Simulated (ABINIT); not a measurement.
**A GW chain in ABINIT: GeS (Pnma)**

Wanted: ground state, empty states, screening and self-energy for GeS (Pnma).

Method: PBE and many-body steps on it, plane waves, in ABINIT 10.8.3.

**Experimental background.**

- Gap 1.78 eV: optical gap: neutral exciton X, direct transition at Gamma, polarized along armchair; exciton binding not added; photoluminescence and reflectance contrast; 5 K; bulk crystal (“Anisotropic Optical and Vibrational Properties of GeS”, 2021, pmc:8624986).

- Gap 1.778 eV: optical gap: free neutral exciton (X) energy extrapolated to 0 K, armchair polarized, from PL; temperature-dependent photoluminescence, O'Donnell fit; 0 K; bulk crystal (about 50 nm thick flake encapsulated in h-BN) (“Optical properties of orthorhombic germanium sulfide: Unveiling the Anisotropic Nature of Wannier Exciton”, 2023, arxiv:2305.00174).

**1. The starting structure**

The structure is orthorhombic, space group Pnma (No. 62). Conventional cell: a = 10.481 Å, b = 3.646 Å, c = 4.299 Å, α = 90.00°, β = 90.00°, γ = 90.00°. Nearest to Ge lie 3 S at 2.44 to 2.45 Å. Nearest to S lie 3 Ge at 2.44 to 2.45 Å. Farther neighbours and most contacts between anions are not listed.

The cell and positions come from the Crystallography Open Database and are kept as given unless a step says otherwise.

**2. Ground state**

This step: ABINIT 10.8.3; DFT, PBE, plane waves, norm-conserving pseudopotentials.

The ground-state density comes first.

The input, run.abi:

```
acell 3*1.0 Angstrom
rprim 
  10.481000000000 0.000000000000 0.000000000000
  0.000000000000 3.646000000000 0.000000000000
  0.000000000000 0.000000000000 4.299000000000
ntypat 2
znucl 32 16
natom 8
typat 1 1 1 1 2 2 2 2
xred 
  0.122100000000 0.250000000000 0.127700000000
  0.377900000000 0.750000000000 0.627700000000
  0.622100000000 0.250000000000 0.372300000000
  0.877900000000 0.750000000000 0.872300000000
  0.849500000000 0.250000000000 0.502300000000
  0.650500000000 0.750000000000 0.002300000000
  0.349500000000 0.250000000000 0.997700000000
  0.150500000000 0.750000000000 0.497700000000
pp_dirpath "pseudos"
pseudos "Ge.upf, S.upf"
ecut 56
ngkpt 2 6 6
nshiftk 1
shiftk 0 0 0
kptopt 1
chksymbreak 0
nband 64
occopt 1
tolvrs 1e-10
nstep 60
prtwf 0
optforces 0
optstress 0
indata_prefix "in"
outdata_prefix "out"
tmpdata_prefix "tmp"
```

Run with:

```
OMP_NUM_THREADS=1 mpirun -n 16 abinit run.abi > log
```

Numbers of over 12 decimals in the logs are rounded to 6 here.

Log:

```text
.Version 10.8.3 of ABINIT. v10.8.2 released Aug 2026.

 Symmetries : space group Pn m a (# 62); Bravais oP (primitive ortho.)
================================================================================
 Values of the parameters that define the memory need of the present run
     intxc =       0    ionmov =       0      iscf =       7    lmnmax =       6
     lnmax =       6     mgfft =     135  mpssoang =       3    mqgrid =    6673
     natom =       8  nloc_mem =       1    nspden =       1   nspinor =       1
    nsppol =       1      nsym =       8    n1xccc =    2501    ntypat =       2
    occopt =       1   xclevel =       2
-    mband =          64        mffmem =           1         mkmem =           2
       mpw =       22236          nfft =      388800          nkpt =          32
================================================================================
  Rough estimation (10% accuracy) of disk space for files :
================================================================================

--------------------------------------------------------------------------------
------------- Echo of variables that govern the present computation ------------
--------------------------------------------------------------------------------
 -outvars: echo values of preprocessed input variables --------
            acell      1.8897261259E+00  1.8897261259E+00  1.8897261259E+00 Bohr

      chksymbreak           0
             ecut      5.60000000E+01 Hartree
-          fftalg         312

              ixc     -101130
              kpt      0.00000000E+00  0.00000000E+00  0.00000000E+00
                       5.00000000E-01  0.00000000E+00  0.00000000E+00
                       0.00000000E+00  1.66666667E-01  0.00000000E+00
                       5.00000000E-01  1.66666667E-01  0.00000000E+00
                       0.00000000E+00  3.33333333E-01  0.00000000E+00
                       5.00000000E-01  3.33333333E-01  0.00000000E+00
                       0.00000000E+00  5.00000000E-01  0.00000000E+00
                       5.00000000E-01  5.00000000E-01  0.00000000E+00
                       0.00000000E+00  0.00000000E+00  1.66666667E-01
   [... 21 further rows ...]
                       0.00000000E+00  5.00000000E-01  5.00000000E-01
                       5.00000000E-01  5.00000000E-01  5.00000000E-01
         kptrlatt        2    0    0      0    6    0      0    0    6
          kptrlen      3.96124391E+01
P           mkmem           2
            natom           8
            nband          64
            ngfft         135      48      60
             nkpt          32
            nstep          60
             nsym           8
           ntypat           2
              occ      2.000000  2.000000  2.000000  2.000000  2.000000  2.000000
                       2.000000  2.000000  2.000000  2.000000  2.000000  2.000000
                       2.000000  2.000000  2.000000  2.000000  2.000000  2.000000
                       2.000000  2.000000  2.000000  2.000000  2.000000  2.000000
                       2.000000  2.000000  2.000000  2.000000  2.000000  2.000000
                       2.000000  2.000000  2.000000  2.000000  2.000000  2.000000
                       2.000000  2.000000  2.000000  2.000000  2.000000  2.000000
                       2.000000  2.000000  2.000000  2.000000  2.000000  2.000000
                       2.000000  2.000000  2.000000  2.000000  2.000000  2.000000
                       2.000000  2.000000  0.000000  0.000000  0.000000  0.000000
                       0.000000  0.000000  0.000000  0.000000
        optforces           0
        optstress           0
            prtwf           0
            rprim      1.0481000000E+01  0.0000000000E+00  0.0000000000E+00
[...]
spgroup          62

           tolvrs      1.00000000E-10

             xred      1.2210000000E-01  2.5000000000E-01  1.2770000000E-01
[...]
znucl       32.00000   16.00000

================================================================================

 chkinp: Checking input parameters for consistency.

================================================================================
== DATASET  1 ==================================================================
-   mpi_nproc: 16, omp_nthreads: 1 (-1 if OMP is not activated)

--- !DatasetInfo
iteration_state: {dtset: 1, }
dimensions: {natom: 8, nkpt: 32, mband: 64, nsppol: 1, nspinor: 1, nspden: 1, mpw: 22236, }
cutoff_energies: {ecut:  56.0, pawecutdg:  -1.0, }
electrons: {nelect:   1.12000000E+02, charge:   0.00000000E+00, occopt:   1.00000000E+00, tsmear:   1.00000000E-02, }

 Real(R)+Recip(G) space primitive vectors, cartesian coordinates (Bohr,Bohr^-1):
 R(1)= 19.8062195  0.0000000  0.0000000  G(1)=  0.0504892  0.0000000  0.0000000
 R(2)=  0.0000000  6.8899415  0.0000000  G(2)=  0.0000000  0.1451391  0.0000000
 R(3)=  0.0000000  0.0000000  8.1239326  G(3)=  0.0000000  0.0000000  0.1230931
 Unit cell volume ucvol=  1.1086218E+03 bohr^3
 Angles (23,13,12)=  9.00000000E+01  9.00000000E+01  9.00000000E+01 degrees

 getcut: wavevector=  0.0000  0.0000  0.0000  ngfft= 135  48  60
         ecut(hartree)=     56.000   => boxcut(ratio)=   2.00837

--- Pseudopotential description ------------------------------------------------
- Ge Generated using ONCVPSP code by D. R. Hamann
[...]
pspatm: atomic psp has been read  and splines computed

   1.42068506E+04                                ecore*ucvol(ha*bohr**3)
--------------------------------------------------------------------------------

_setup2: Arith. and geom. avg. npw (full set) are   22193.597   22193.586

================================================================================

--- !BeginCycle
iteration_state: {dtset: 1, }
solver: {iscf: 7, nstep: 60, nline: 4, wfoptalg: 0, }
tolerances: {tolvrs: 1.00E-10, }

     iter   Etot(hartree)      deltaE(h)  residm     vres2
 ETOT  1  -1144.2750475585    -1.144E+03 8.317E-01 2.418E+04
 ETOT  2  -1155.4470787760    -1.117E+01 1.510E-01 6.109E+04
 ETOT  3  -1161.9492892995    -6.502E+00 4.498E-02 5.158E+03
 ETOT  4  -1162.2734428112    -3.242E-01 6.008E-02 3.299E+03
 ETOT  5  -1162.5054497569    -2.320E-01 2.614E-02 1.382E+03
 ETOT  6  -1162.5915369829    -8.609E-02 7.950E-03 6.760E+02
 ETOT  7  -1162.6600454890    -6.851E-02 8.611E-03 9.475E+01
 ETOT  8  -1162.6710308190    -1.099E-02 4.941E-03 1.736E+00
 ETOT  9  -1162.6712229454    -1.921E-04 6.006E-03 1.302E-02
 ETOT 10  -1162.6712249805    -2.035E-06 3.951E-03 1.463E-04
 ETOT 11  -1162.6712249906    -1.015E-08 2.679E-03 1.035E-05
 ETOT 12  -1162.6712249912    -6.207E-10 8.702E-04 5.946E-07
 ETOT 13  -1162.6712249914    -2.108E-10 3.610E-04 1.068E-08
 ETOT 14  -1162.6712249914     6.571E-11 5.146E-04 5.096E-10
 ETOT 15  -1162.6712249913     6.435E-11 1.498E-04 3.047E-11

 At SCF step   15       vres2   =  3.05E-11 < tolvrs=  1.00E-10 =>converged.

--- !ResultsGS
iteration_state: {dtset: 1, }
comment   : Summary of ground state results
lattice_vectors:
- [ 19.8062195,   0.0000000,   0.0000000, ]
- [  0.0000000,   6.8899415,   0.0000000, ]
- [  0.0000000,   0.0000000,   8.1239326, ]
lattice_lengths: [  19.80622,    6.88994,    8.12393, ]
lattice_angles: [ 90.000,  90.000,  90.000, ] # degrees, (23, 13, 12)
lattice_volume:   1.1086218E+03
convergence: {deltae:  6.435E-11, res2:  3.047E-11, residm:  1.498E-04, diffor:  0.000E+00, }
etotal    :  -1.16267122E+03
entropy   :   0.00000000E+00
fermie    :   1.99365865E-01
cartesian_stress_tensor: null
pressure_GPa: null
xred      :
- [  1.2210E-01,   2.5000E-01,   1.2770E-01, Ge]
- [  3.7790E-01,   7.5000E-01,   6.2770E-01, Ge]
- [  6.2210E-01,   2.5000E-01,   3.7230E-01, Ge]
- [  8.7790E-01,   7.5000E-01,   8.7230E-01, Ge]
- [  8.4950E-01,   2.5000E-01,   5.0230E-01,  S]
- [  6.5050E-01,   7.5000E-01,   2.3000E-03,  S]
- [  3.4950E-01,   2.5000E-01,   9.9770E-01,  S]
- [  1.5050E-01,   7.5000E-01,   4.9770E-01,  S]
cartesian_forces: null
force_length_stats: {min: null, max: null, mean: null, }

 Integrated electronic density in atomic spheres:
 ------------------------------------------------
 Atom  Sphere_radius  Integrated_density
[...]
================================================================================

 ----iterations are completed or convergence reached----

 Mean square residual over all n,k,spin=   25.629E-08; max=  14.981E-05
 reduced coordinates (array xred) for    8 atoms
[...]
0.877900000000      0.750000000000      0.872300000000
       0.849500000000      0.250000000000      0.502300000000
       0.650500000000      0.750000000000      0.002300000000
       0.349500000000      0.250000000000      0.997700000000
       0.150500000000      0.750000000000      0.497700000000
 rms dE/dt=  0.0000E+00; max dE/dt=  0.0000E+00; dE/dt below (all hartree)
    1       0.000000000000      0.000000000000      0.000000000000
    2       0.000000000000      0.000000000000      0.000000000000
    3       0.000000000000      0.000000000000      0.000000000000
    4       0.000000000000      0.000000000000      0.000000000000
    5       0.000000000000      0.000000000000      0.000000000000
    6       0.000000000000      0.000000000000      0.000000000000
    7       0.000000000000      0.000000000000      0.000000000000
    8       0.000000000000      0.000000000000      0.000000000000

 cartesian coordinates (angstrom) at end:
    1      1.279730     0.911500     0.548982
    2      3.960770     2.734500     2.698482
    3      6.520230     0.911500     1.600518
    4      9.201270     2.734500     3.750018
    5      8.903609     0.911500     2.159388
    6      6.817890     2.734500     0.0098877
    7      3.663110     0.911500     4.289112
    8      1.577390     2.734500     2.139612
 length scales=  1.889726125908  1.889726125908  1.889726125908 bohr
              =  1.000000000000  1.000000000000  1.000000000000 angstroms
 prteigrs : about to open file out_EIG
 Fermi (or HOMO) energy (hartree) =   0.19937   Average Vxc (hartree)=  -0.37523
 Eigenvalues (hartree) for nkpt=  32  k points:
 kpt#   1, nband= 64, wtk=  0.01389, kpt=  0.0000  0.0000  0.0000 (reduced coord)
  -5.81064   -5.81064   -5.81064   -5.81064   -3.86853   -3.86853   -3.86853   -3.86853
  -3.86823   -3.86823   -3.86823   -3.86822   -3.86655   -3.86655   -3.86655   -3.86655
  -0.69849   -0.69837   -0.69821   -0.69814   -0.69807   -0.69801   -0.69799   -0.69795
  -0.69686   -0.69684   -0.69662   -0.69659   -0.69656   -0.69649   -0.69598   -0.69584
  -0.69584   -0.69582   -0.69566   -0.69564   -0.33786   -0.32374   -0.27877   -0.25494
  -0.09590   -0.07289   -0.01348    0.01105    0.02016    0.04979    0.05947    0.06811
   0.07110    0.08512    0.11818    0.12365    0.13821    0.16822    0.16849    0.19937
   0.24091    0.29422    0.30182    0.31173    0.31561    0.32457    0.34498    0.37288
 prteigrs : prtvol=0 or 1, do not print more k-points.

--- !EnergyTerms
iteration_state     : {dtset: 1, }
comment             : Components of total free energy in Hartree
kinetic             :  5.50658261622390E+02
hartree             :  5.12948502349243E+02
xc                  : -1.22625855345467E+02
Ewald energy        : -5.08470823781439E+02
psp_core            :  1.28148752367402E+01
local_psp           : -1.32589816751592E+03
non_local_psp       : -2.82098017556849E+02
total_energy        : -1.16267122499131E+03
total_energy_eV     : -3.16378957803263E+04
band_energy         : -1.67673983660229E+02

== END DATASET(S) ==============================================================
================================================================================

 -outvars: echo values of variables after computation  --------
           etotal     -1.1626712250E+03
            nband          64
             nkpt          32
          spgroup          62
 [... the other variables as echoed above ...]

 Calculation completed.
```

Wall time 8.7 min (16 MPI ranks of Arm Neoverse N1, shared host); peak memory 3.2 GiB.

This step gave:

```
total energy               : -31637.8958 eV
gap                        : 1.130 eV
k of the valence top       : 0, 0, 0
k of the conduction bottom : 0, 0, 0
least direct gap           : 1.130 eV
```

The gap is direct, at Γ.

[end of part 1 of 3]

[Paths, hosts, dates, memory and timing lines, banners, echoed tables and standing remarks are left out of the program output.]

[Logs are printed without paths, hosts, clocks, repeated set-up lines and the standing remarks that a program may print on its own settings, such as how far it seeks lower states.]

[Runs of the session that timed out or met a known fault of the program may be left out.]

[Hosts, paths, dates, database ids (printed as entryN), source tags and the programs' standing remarks are cut or masked in the printed files.]

[G0W0 gaps are taken among the corrected bands and points alone; a level outside them can change the order at an edge.]

[Where the unnamed code stands beside ABINIT at settings called matched, ABINIT's density can come from a denser mesh and the files from another edition; pairs whose starting gaps differed by over 0.03 eV were left out, so agreement reads better than it is.]
